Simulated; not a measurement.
# Sb2S3 (Stibnite): spin-orbit coupling beyond the local functionals

Aim: the spin-orbit change of the gap of Sb2S3 (Stibnite).

Program: the unnamed code. Level of theory: density functionals with and without spin-orbit coupling, plane waves, PAW. Results are calculated unless marked as measured.

**The experiments to reproduce.**

- Gap 1.73 eV: optical gap; UV-visible absorption, Kubelka-Munk analysis; bulk crystal (natural single crystal) (“Phase transition mechanism and bandgap engineering of Sb2S3 at gigapascal pressures”, 2021, pmc:9814834).

- Gap 1.71 ± 0.03 eV: optical gap, Tauc plot assuming direct allowed transition; UV-vis reflectance, Kubelka-Munk and Tauc plot; powder (crystalline rods about 5.4 um long and 1 um wide, hot-injection synthesis at 150 C for 30 h, dispersed in isop) (“Revealing the formation mechanism and band gap tuning of Sb2S3 nanoparticles”, 2021, pmc:8450970).

- Gap 1.65 eV: optical absorption onset; optical absorption; film (160 nm hydrothermal polycrystalline film on CdS/FTO) (“Ultrafast self-trapping of photoexcited carriers sets the upper limit on antimony trisulfide photovoltaic devices”, 2019, pmc:6778121).

- Gap 1.7 eV: optical absorption onset; optical absorption; bulk crystal (130 nm flake exfoliated from a vapor-transport-grown single crystal) (“Ultrafast self-trapping of photoexcited carriers sets the upper limit on antimony trisulfide photovoltaic devices”, 2019, pmc:6778121).

## 1. Set-up

The structure is orthorhombic, space group Pnma (No. 62). Conventional cell: a = 11.311 Å, b = 3.839 Å, c = 11.223 Å, α = 90.00°, β = 90.00°, γ = 90.00°. Nearest to Sb lie 6 S at 2.52 to 3.16 Å. Nearest to Sb lie 5 S at 2.46 to 2.85 Å. Nearest to S lie 3 Sb at 2.52 to 2.68 Å. Nearest to S lie 5 Sb at 2.46 to 3.11 Å. Nearest to S lie 3 Sb at 2.54 to 3.16 Å. Farther neighbours and most contacts between anions are not listed.

The cell and positions come from the Crystallography Open Database and are kept as given unless a step says otherwise. Spin-orbit coupling is left out unless a step names it. The default PAW set here is soft_2. Its files were made with PBE.

## 2. HSE06, 2×4×2 mesh

This step: DFT, HSE06, plane waves, PAW.

File input.yaml:

```yaml
crystal:
  lattice:
    - [11.311, 0.0, 0.0]
    - [0.0, 3.8389, 0.0]
    - [0.0, 0.0, 11.223]
  atoms:
    - { symbol: Sb, position: [0.47061, 0.25, 0.32595] }
    - { symbol: Sb, position: [0.02939, 0.75, 0.82595] }
    - { symbol: Sb, position: [0.97061, 0.25, 0.17405] }
    - { symbol: Sb, position: [0.52939, 0.75, 0.67405] }
    - { symbol: Sb, position: [0.35059, 0.75, 0.03602] }
    - { symbol: Sb, position: [0.14941, 0.25, 0.53602] }
    - { symbol: Sb, position: [0.85059, 0.75, 0.46398] }
    - { symbol: Sb, position: [0.64941, 0.25, 0.96398] }
    - { symbol: S, position: [0.29214, 0.25, 0.19181] }
    - { symbol: S, position: [0.20786, 0.75, 0.69181] }
    - { symbol: S, position: [0.79214, 0.25, 0.30819] }
    - { symbol: S, position: [0.70786, 0.75, 0.80819] }
    - { symbol: S, position: [0.5498, 0.75, 0.123] }
    - { symbol: S, position: [0.9502, 0.25, 0.623] }
    - { symbol: S, position: [0.0498, 0.75, 0.377] }
    - { symbol: S, position: [0.4502, 0.25, 0.877] }
    - { symbol: S, position: [0.3751, 0.75, 0.4389] }
    - { symbol: S, position: [0.1249, 0.25, 0.9389] }
    - { symbol: S, position: [0.8751, 0.75, 0.0611] }
    - { symbol: S, position: [0.6249, 0.25, 0.5611] }
kpoints:
  mp_grid: { grid: [2, 4, 2] }
  band_path:
    path:
      - [0.0, 0.0, 0.0]
      - [0.5, 0.0, 0.0]
      - [0.5, 0.5, 0.0]
      - [0.0, 0.5, 0.0]
      - [0.0, 0.0, 0.5]
      - [0.5, 0.0, 0.5]
      - [0.5, 0.5, 0.5]
      - [0.0, 0.5, 0.5]
      - [0.0, 0.0, 0.45]
    npoints: 1
hamiltonian:
  xc: hse06
scf:
  occupations: { method: fixed }
  n_extra_bands: 10
output:
  eigenvalues: true
  write_density: true
  write_potential: true
  elf: true
  volumetric_format: npy
```

The run is started by

```
$ dft run input.yaml --threads 3 --pin off --max-ram 92160MiB --backend cuda --events-out ev --progress --plain --runs-dir out --devices 1 --max-vram 13GiB
```

Numbers of over 12 decimals in the logs are rounded to 6 here.

The log of the run:

```text
scf.n_extra_bands = 10 over 96 filled bands (N_el = 192.0): the run solves 106 bands
GPUs: using 1 of 1 available (devices: 1).
Engine: dft, x86_64-unknown-linux-gnu
Pseudopotentials: kind: paw
Pseudopotential: Sb, paw, valence charge 15, recommended cutoff 420 eV (normal), Sb.paw
Pseudopotential: S, paw, valence charge 6, recommended cutoff 420 eV (normal), S.paw
Functional definition: HSE06
  parameter a = 0.25
  parameter omega = 0.11/bohr
  exchange = pbe_x - a*pbe_x_sr(omega) + a*exact_x_sr(omega)
  correlation = pbe_c
davidson cushion auto → on  (no smearing: the cushion is to keep the highest requested band from converging to the state above it; pin scf.eigensolver.cushion to override)
device memory: the entry about to start is reckoned to put 5.4 GiB on a device that reports 27.2 GiB free (of which the cap on the GPU budget leaves the run 13.0 GiB)
GPU FFT provider: cuFFT
GPU libraries: cuBLAS 13.8.2, cuFFT 12.4.0, cuSOLVER 12.3.4
Crystal: 20 atoms, lattice volume = 487.323 Å³
Basis set: ecut = 420 eV, 9525 PW (Γ)
Bands: 106, of which v1, the nominal top of the filled ones, is band 96 counted from 1 (95 counted from 0)
Symmetry: 8 space group operations
Space group: Pnma (ITA 62), of the structure as read, at distance tolerance 7.9e-5 Å
k-points: 12 of 16
Non-local potential: Sb, projectors of the file, l = 0: 2, l = 1: 2, l = 2: 2, l = 3: 2
Non-local potential: S, projectors of the file, l = 0: 2, l = 1: 2, l = 2: 2
PAW form: soft (Blöchl's): semilocal exchange-correlation on the pseudo side does not see the compensation charge
PAW frozen core: Sb, regenerated for the run's functional, and the local potential with it (the file was generated under x = pbe(κ = 0.804, μ = 0.219515), c = pbe(β = 0.066725))
PAW frozen core: S, regenerated for the run's functional, and the local potential with it (the file was generated under x = pbe(κ = 0.804, μ = 0.219515), c = pbe(β = 0.066725))
PAW one-centre angular grid: Sb, 590 points (default); XC on 64 Gauss nodes
PAW one-centre angular grid: S, 110 points (default); XC on 64 Gauss nodes
Initial density: superposition of atomic densities (neutral atoms: chi_scale 0, normalization atom), corrected by the library's trained network
Initial wavefunctions: pseudopotential atomic-orbital guess
GPU buffer pool allocated for 172800 grid points (all kernels)
GPU transforms: local potential and band sums: pruned to the plane-wave sphere, on 75×25×75
Functional: x = pbe(κ = 0.804, μ = 0.219515), c = pbe(β = 0.066725), warm-up for x = pbe(κ = 0.804, μ = 0.219515) + 0.25 (exact − pbe) at short range (hse, ω = 0.207870 Å⁻¹), c = pbe(β = 0.066725); HSE06 as pw.x's `hse` composes it (authors' and Libxc's form: `xc: wpbeh`)
[...]
SCF iter   1: F=—  HF=-62745.111920 eV  |F-HF|=—  |Δ(HF+E_count)|=         —  Δρ=6.18e-5  dr2=2.63e-5  ethr=1.58e-6  ⟨swp⟩=3.0  Hψ=2893  notcnv=0
preconditioner: auto → none  [insulator: Δε(μ)=1.816 eV  Ē_g=9.234 eV  n_scr=110 (ndim 8)  ℏωp=17.8 eV  f_vac=0.025]
SCF iter   2: F=—  HF=-62745.111936 eV  |F-HF|=—  |Δ(HF+E_count)|=   1.60e-5  Δρ=3.59e-5  dr2=8.53e-6  ethr=1.17e-8  ⟨swp⟩=4.6  Hψ=4278  notcnv=0
iter 3 solved again at ethr=2.15e-10 eV; its pass at ethr=3.75e-9 eV (dr2=4.12e-7 eV) is discarded
SCF iter   3: F=—  HF=-62745.111934 eV  |F-HF|=—  |Δ(HF+E_count)|=   1.92e-6  Δρ=1.25e-5  dr2=4.82e-7  ethr=2.15e-10  ⟨swp⟩=3.0  Hψ=5937  notcnv=0
SCF iter   4: F=—  HF=-62745.111935 eV  |F-HF|=—  |Δ(HF+E_count)|=   8.83e-7  Δρ=4.91e-6  dr2=1.48e-7  ethr=2.13e-10  ⟨swp⟩=6.2  Hψ=3686  notcnv=0  defer=6
SCF iter   5: F=-62745.111935 eV  HF=-62745.111935 eV  |F-HF|=1.46e-8  |Δ(HF+E_count)|=   2.42e-8  Δρ=1.49e-6  dr2=5.53e-8  ethr=7.52e-11  ⟨swp⟩=3.0  Hψ=3311  notcnv=0
SCF 3 converged in 5 iterations: F = -62745.111935 eV  dr2 = 5.53e-8
[...]
hybrid outer 2: dexx = +2.038e-5 eV, tail = 2.80e-7 eV, Δε = 2.05e-3 eV (about 6.58e-5 eV left of the loop's levels)
the search or the solves at the SCF's close seem to have found levels that the self-consistency loop had missed (the run counts 2). By its estimate they hold under 1e-12 electrons; where the run keeps them, the occupations were computed again with them
device memory: the entry about to start is reckoned to put 2.1 GiB on a device that reports 26.2 GiB free (of which the cap on the GPU budget leaves the run 13.0 GiB)
NSCF: frozen V_eff on 9 k-points
hybrid SCF converged: 2 outer / 12 inner (+5 warm-up), last move |dexx| = 2.04e-5 eV, tail = 2.80e-7 eV
Stability not checked: this state was not tested for a lower state beside it, because the functional holds exact exchange (a hybrid, or Hartree-Fock), whose exchange loop this test does not read (fock_operator; see scf.lower_state_search)
Free energy (F): -62745.111933 eV
Frozen-core exchange: fock
Harris-Foulkes:  -62745.111933 eV  (|F-HF|=1.46e-8)
Internal energy: -62745.111933 eV  (E = F + TS)
E sigma→0 (E₀):  -62745.111933 eV
Fermi energy:    6.923356 eV
--- Per-component energies (eV) ---
  E_band       = -1878.820061
  E_kinetic    = 2918.403708
  E_local      = -15896.135360  (includes V_loc(G=0)·N_el)
  E_nonlocal   = 3231.882225
  E_hartree    = 7006.487288
  E_xc         = -1824.044042
  E_vxc        = -1462.130019  (∫ρ·V_xc dr)
  E_exx        = -458.495760  (= α·E_x^exact, valence–valence)
  E_paw        = -43828.356205  (= ΣΔE_a)
  E_vpaw       = -3766.817805  (= ΣTr[D̂ρ^β])
  E_aug_tail   = 0.000008  (compensation charges beyond the density's cutoff)
  E_ewald      = -13893.936097
  E_core_change = -0.917698  (= ΣΔE_core)
  E_smearing   = -0.000000  (= −TS)
  E_closure    = -0.000000  (closes the sum)
  Σ components = -62745.111933   (vs F -62745.111933, Δ=0.00e0)
--- Band table (eV; the first three rows and the last of 12) ---
  k-point 0: bands = [... 92 lower, 6.5816, 6.5838, 6.6550, 6.9234, 8.8227, 8.9628, 9.0442, 9.2821, ... 6 higher]
  k-point 1: bands = [... 92 lower, 6.5923, 6.5923, 6.7390, 6.7390, 8.7392, 8.7392, 9.5884, 9.5884, ... 6 higher]
  k-point 2: bands = [... 92 lower, 6.1439, 6.3169, 6.3360, 6.4821, 8.9960, 9.5857, 9.8290, 10.0536, ... 6 higher]
  k-point 11: bands = [... 92 lower, 5.9042, 5.9042, 5.9042, 5.9042, 9.5563, 9.5563, 9.5563, 9.5563, ... 6 higher]
```

Wall time 1.9 min (1 × NVIDIA H100 80GB HBM3 (shared by 6 runs) with 3 threads of AMD EPYC 7R13 (Zen 3), shared host); peak memory 2.2 GiB.

Numbers from this step:

* gap: 1.816 eV
* valence top at: Γ
* conduction bottom at: Z
* least direct gap: 1.899 eV
* exact-exchange fraction: 0.25

The gap is indirect, with the least direct gap 0.08 eV higher.

## 3. HSE06+SOC, 2×4×2 mesh

Spin-orbit coupling can split or shift the edges; a non-collinear run measures by how much.

This step: DFT, HSE06 with spin-orbit coupling, plane waves, PAW.

input.yaml, as its differences from that of step 2:

```diff
@@ -44,8 +44,7 @@
   occupations: { method: fixed }
-  n_extra_bands: 10
+  n_extra_bands: 20
+magnetization:
+  noncollinear: true
+  spin_orbit: true
 output:
   eigenvalues: true
-  write_density: true
-  write_potential: true
-  elf: true
-  volumetric_format: npy
```

The log of the run:

```text
[...]
GPUs: using 1 of 1 available (devices: 1).
[...]
non-collinear run that drives no moment, with spin-orbit: no starting moment large enough to seed its density (crystal.atoms[].spin), no starting occupations that ask for one, no magnetisation constraint and no magnetic field, so the semilocal B_xc is pinned to zero
[...]
GPU FFT provider: cuFFT
GPU libraries: cuBLAS 13.8.2, cuFFT 12.4.0, cuSOLVER 12.3.4
Crystal: 20 atoms, lattice volume = 487.323 Å³
Basis set: ecut = 420 eV, 9525 PW (Γ)
Bands: 212, of which v1, the nominal top of the filled ones, is band 192 counted from 1 (191 counted from 0)
Symmetry: 8 space group operations + 8 with time reversal
[...]
k-points: 12 of 16
Projection manifold: j_resolved (fully-relativistic pseudo-atomic orbitals)
[...]
GPU buffer pool allocated for 172800 grid points (all kernels)
[...]
SCF iter   1: F=—  HF=-62725.491166 eV  |F-HF|=—  |Δ(HF+E_count)|=         —  Δρ=2.86e-2  dr2=4.62e0  dr2_m=0.00e0 (ungated)  ethr=1.00e-1  |M|=0.00e0 ∫|m|=0.00e0 μB  |m|>n=0.0e0 m-floor=0.0e0 τ_xc=0.0e0  β_m=0.30  ⟨swp⟩=3.8  Hψ=9539  notcnv=0
[...]
SCF iter   7: F=-62724.877185 eV  HF=-62724.877252 eV  |F-HF|=6.70e-5  |Δ(HF+E_count)|=   9.01e-5  Δρ=1.70e-4  dr2=1.43e-4  dr2_m=0.00e0 (ungated)  ethr=7.49e-8  |M|=0.00e0 ∫|m|=0.00e0 μB  |m|>n=0.0e0 m-floor=0.0e0 τ_xc=0.0e0  ⟨swp⟩=3.1  Hψ=12844  notcnv=0
SCF 1 stopped early in 7 iterations: F = -62724.877185 eV  dr2 = 1.43e-4
[...]
GPU FFT provider: cuFFT
GPU libraries: cuBLAS 13.8.2, cuFFT 12.4.0, cuSOLVER 12.3.4
Projection manifold: j_resolved (fully-relativistic pseudo-atomic orbitals)
[...]
GPU buffer pool allocated for 172800 grid points (all kernels)
[...]
Frozen-core exchange: fock
SCF iter   1: F=—  HF=-62727.775270 eV  |F-HF|=—  |Δ(HF+E_count)|=         —  Δρ=4.73e-3  dr2=1.08e-1  dr2_m=0.00e0 (ungated)  ethr=7.44e-7  |M|=0.00e0 ∫|m|=0.00e0 μB  |m|>n=0.0e0 m-floor=0.0e0 τ_xc=0.0e0  β_m=0.30  ⟨swp⟩=7.6  Hψ=14422  notcnv=0
[...]
SCF iter   6: F=-62727.805534 eV  HF=-62727.805546 eV  |F-HF|=1.16e-5  |Δ(HF+E_count)|=   5.70e-5  Δρ=1.21e-4  dr2=7.69e-5  dr2_m=0.00e0 (ungated)  ethr=1.25e-7  |M|=0.00e0 ∫|m|=0.00e0 μB  |m|>n=0.0e0 m-floor=0.0e0 τ_xc=0.0e0  ⟨swp⟩=2.3  Hψ=5615  notcnv=0
SCF 2 stopped early in 6 iterations: F = -62727.805534 eV  dr2 = 7.69e-5
[...]
hybrid outer 1: dexx = +8.271e-2 eV, tail = 6.70e-4 eV
GPU FFT provider: cuFFT
GPU libraries: cuBLAS 13.8.2, cuFFT 12.4.0, cuSOLVER 12.3.4
Projection manifold: j_resolved (fully-relativistic pseudo-atomic orbitals)
GPU buffer pool allocated for 172800 grid points (all kernels)
[...]
Frozen-core exchange: fock
SCF iter   1: F=—  HF=-62727.801569 eV  |F-HF|=—  |Δ(HF+E_count)|=         —  Δρ=7.76e-5  dr2=7.05e-5  dr2_m=0.00e0 (ungated)  ethr=1.75e-6  |M|=0.00e0 ∫|m|=0.00e0 μB  |m|>n=0.0e0 m-floor=0.0e0 τ_xc=0.0e0  β_m=0.30  ⟨swp⟩=3.0  Hψ=5724  notcnv=0
[...]
SCF iter   6: F=-62727.801577 eV  HF=-62727.801577 eV  |F-HF|=2.95e-9  |Δ(HF+E_count)|=   4.02e-8  Δρ=1.26e-6  dr2=1.94e-8  dr2_m=0.00e0 (ungated)  ethr=7.61e-11  |M|=0.00e0 ∫|m|=0.00e0 μB  |m|>n=0.0e0 m-floor=0.0e0 τ_xc=0.0e0  ⟨swp⟩=3.0  Hψ=6253  notcnv=0
SCF 3 converged in 6 iterations: F = -62727.801577 eV  dr2 = 1.94e-8
[...]
NSCF: frozen V_eff on 9 k-points
[...]
Magnetization: |M| = 0.0000 μB,  M = (+0.0000, +0.0000, +0.0000) μB
Absolute magnetization: 0.0000 μB (∫|m|)
  site 0: m = (+0.0000, +0.0000, +0.0000) μB, |m| = 0.0000 μB  (R = 1.04 Å)
  site 1: m = (+0.0000, +0.0000, +0.0000) μB, |m| = 0.0000 μB  (R = 1.04 Å)
  site 2: m = (+0.0000, +0.0000, +0.0000) μB, |m| = 0.0000 μB  (R = 1.04 Å)
  site 3: m = (+0.0000, +0.0000, +0.0000) μB, |m| = 0.0000 μB  (R = 1.04 Å)
  site 4: m = (+0.0000, +0.0000, +0.0000) μB, |m| = 0.0000 μB  (R = 1.01 Å)
  site 5: m = (+0.0000, +0.0000, +0.0000) μB, |m| = 0.0000 μB  (R = 1.01 Å)
  site 6: m = (+0.0000, +0.0000, +0.0000) μB, |m| = 0.0000 μB  (R = 1.01 Å)
  site 7: m = (+0.0000, +0.0000, +0.0000) μB, |m| = 0.0000 μB  (R = 1.01 Å)
[...]
site 16: m = (+0.0000, +0.0000, +0.0000) μB, |m| = 0.0000 μB  (R = 1.05 Å)
  site 17: m = (+0.0000, +0.0000, +0.0000) μB, |m| = 0.0000 μB  (R = 1.05 Å)
  site 18: m = (+0.0000, +0.0000, +0.0000) μB, |m| = 0.0000 μB  (R = 1.05 Å)
  site 19: m = (+0.0000, +0.0000, +0.0000) μB, |m| = 0.0000 μB  (R = 1.05 Å)
Free energy (F): -62727.801575 eV
Frozen-core exchange: fock
[...]
Internal energy: -62727.801575 eV  (E = F + TS)
E sigma→0 (E₀):  -62727.801575 eV
Fermi energy:    6.924309 eV
[...]
--- Band table (eV; the first three rows and the last of 12) ---
  k-point 0: bands = [... 188 lower, 6.6554, 6.6554, 6.9243, 6.9243, 8.7082, 8.7082, 8.9846, 8.9846, ... 16 higher]
  k-point 1: bands = [... 188 lower, 6.7383, 6.7383, 6.7383, 6.7383, 8.6951, 8.6951, 8.6951, 8.6951, ... 16 higher]
  k-point 2: bands = [... 188 lower, 6.3343, 6.3343, 6.4802, 6.4802, 8.9679, 8.9679, 9.5136, 9.5136, ... 16 higher]
  k-point 11: bands = [... 188 lower, 5.9057, 5.9057, 5.9057, 5.9057, 9.4778, 9.4778, 9.4778, 9.4778, ... 16 higher]
```

It took 11 min on 1 × NVIDIA H100 80GB HBM3 (shared by 6 runs) with 3 threads; peak memory 12 GiB; 23 min of CPU time.

This step gave:

- gap: 1.757 eV
- valence top at: Γ
- conduction bottom at: k = (0.000, 0.000, 0.450)
- least direct gap: 1.784 eV
- exact-exchange fraction: 0.25

The gap stands −0.06 eV against HSE06.

## 4. Together

Times are wall times on 1 × NVIDIA H100 80GB HBM3 (shared by 6 runs) with 3 threads of AMD EPYC 7R13 (Zen 3), shared host, good to a factor of about two.

```tsv
level	gap (eV)	with coupling (eV)	change (eV)	time	with coupling
HSE06	1.82	1.76	−0.06	1.9 min	11 min
```

## 5. Summary of results

| Item | Value |
| --- | --- |
| HSE06 | 1.82 eV |
| HSE06+SOC | 1.76 eV |

In words: Spin-orbit coupling changes the gap by −0.06 eV and the least direct gap by −0.12 eV. Against experiment, by HSE06+SOC: the gap of 1.76 eV lies +0.03 eV from the measured 1.73 eV (optical, 2021); the direct gap of 1.78 eV lies +0.07 eV from the measured 1.71 ± 0.03 eV (direct, 2021); the gap of 1.76 eV lies +0.11 eV from the measured 1.65 eV (optical, 2019); the gap of 1.76 eV lies +0.06 eV from the measured 1.7 eV (optical, 2019). An exciton line or allowed optical edge lies below the quasiparticle gap by the binding energy; a forbidden edge can push the onset above it. The lattice is static and excitons are left out.

[Paths, hosts, dates, memory and timing lines, banners, echoed tables and standing remarks are left out of the program output.]

[Logs are printed without paths, hosts, clocks, repeated set-up lines and the standing remarks that a program may print on its own settings, such as how far it seeks lower states.]

[Runs of the session that timed out or met a known fault of the program may be left out.]

[Cells called generated may have been cut or substituted from an entry of the Crystallography Open Database or the Materials Project.]

[Hosts, paths, dates, database ids (printed as entryN), source tags and the programs' standing remarks are cut or masked in the printed files.]
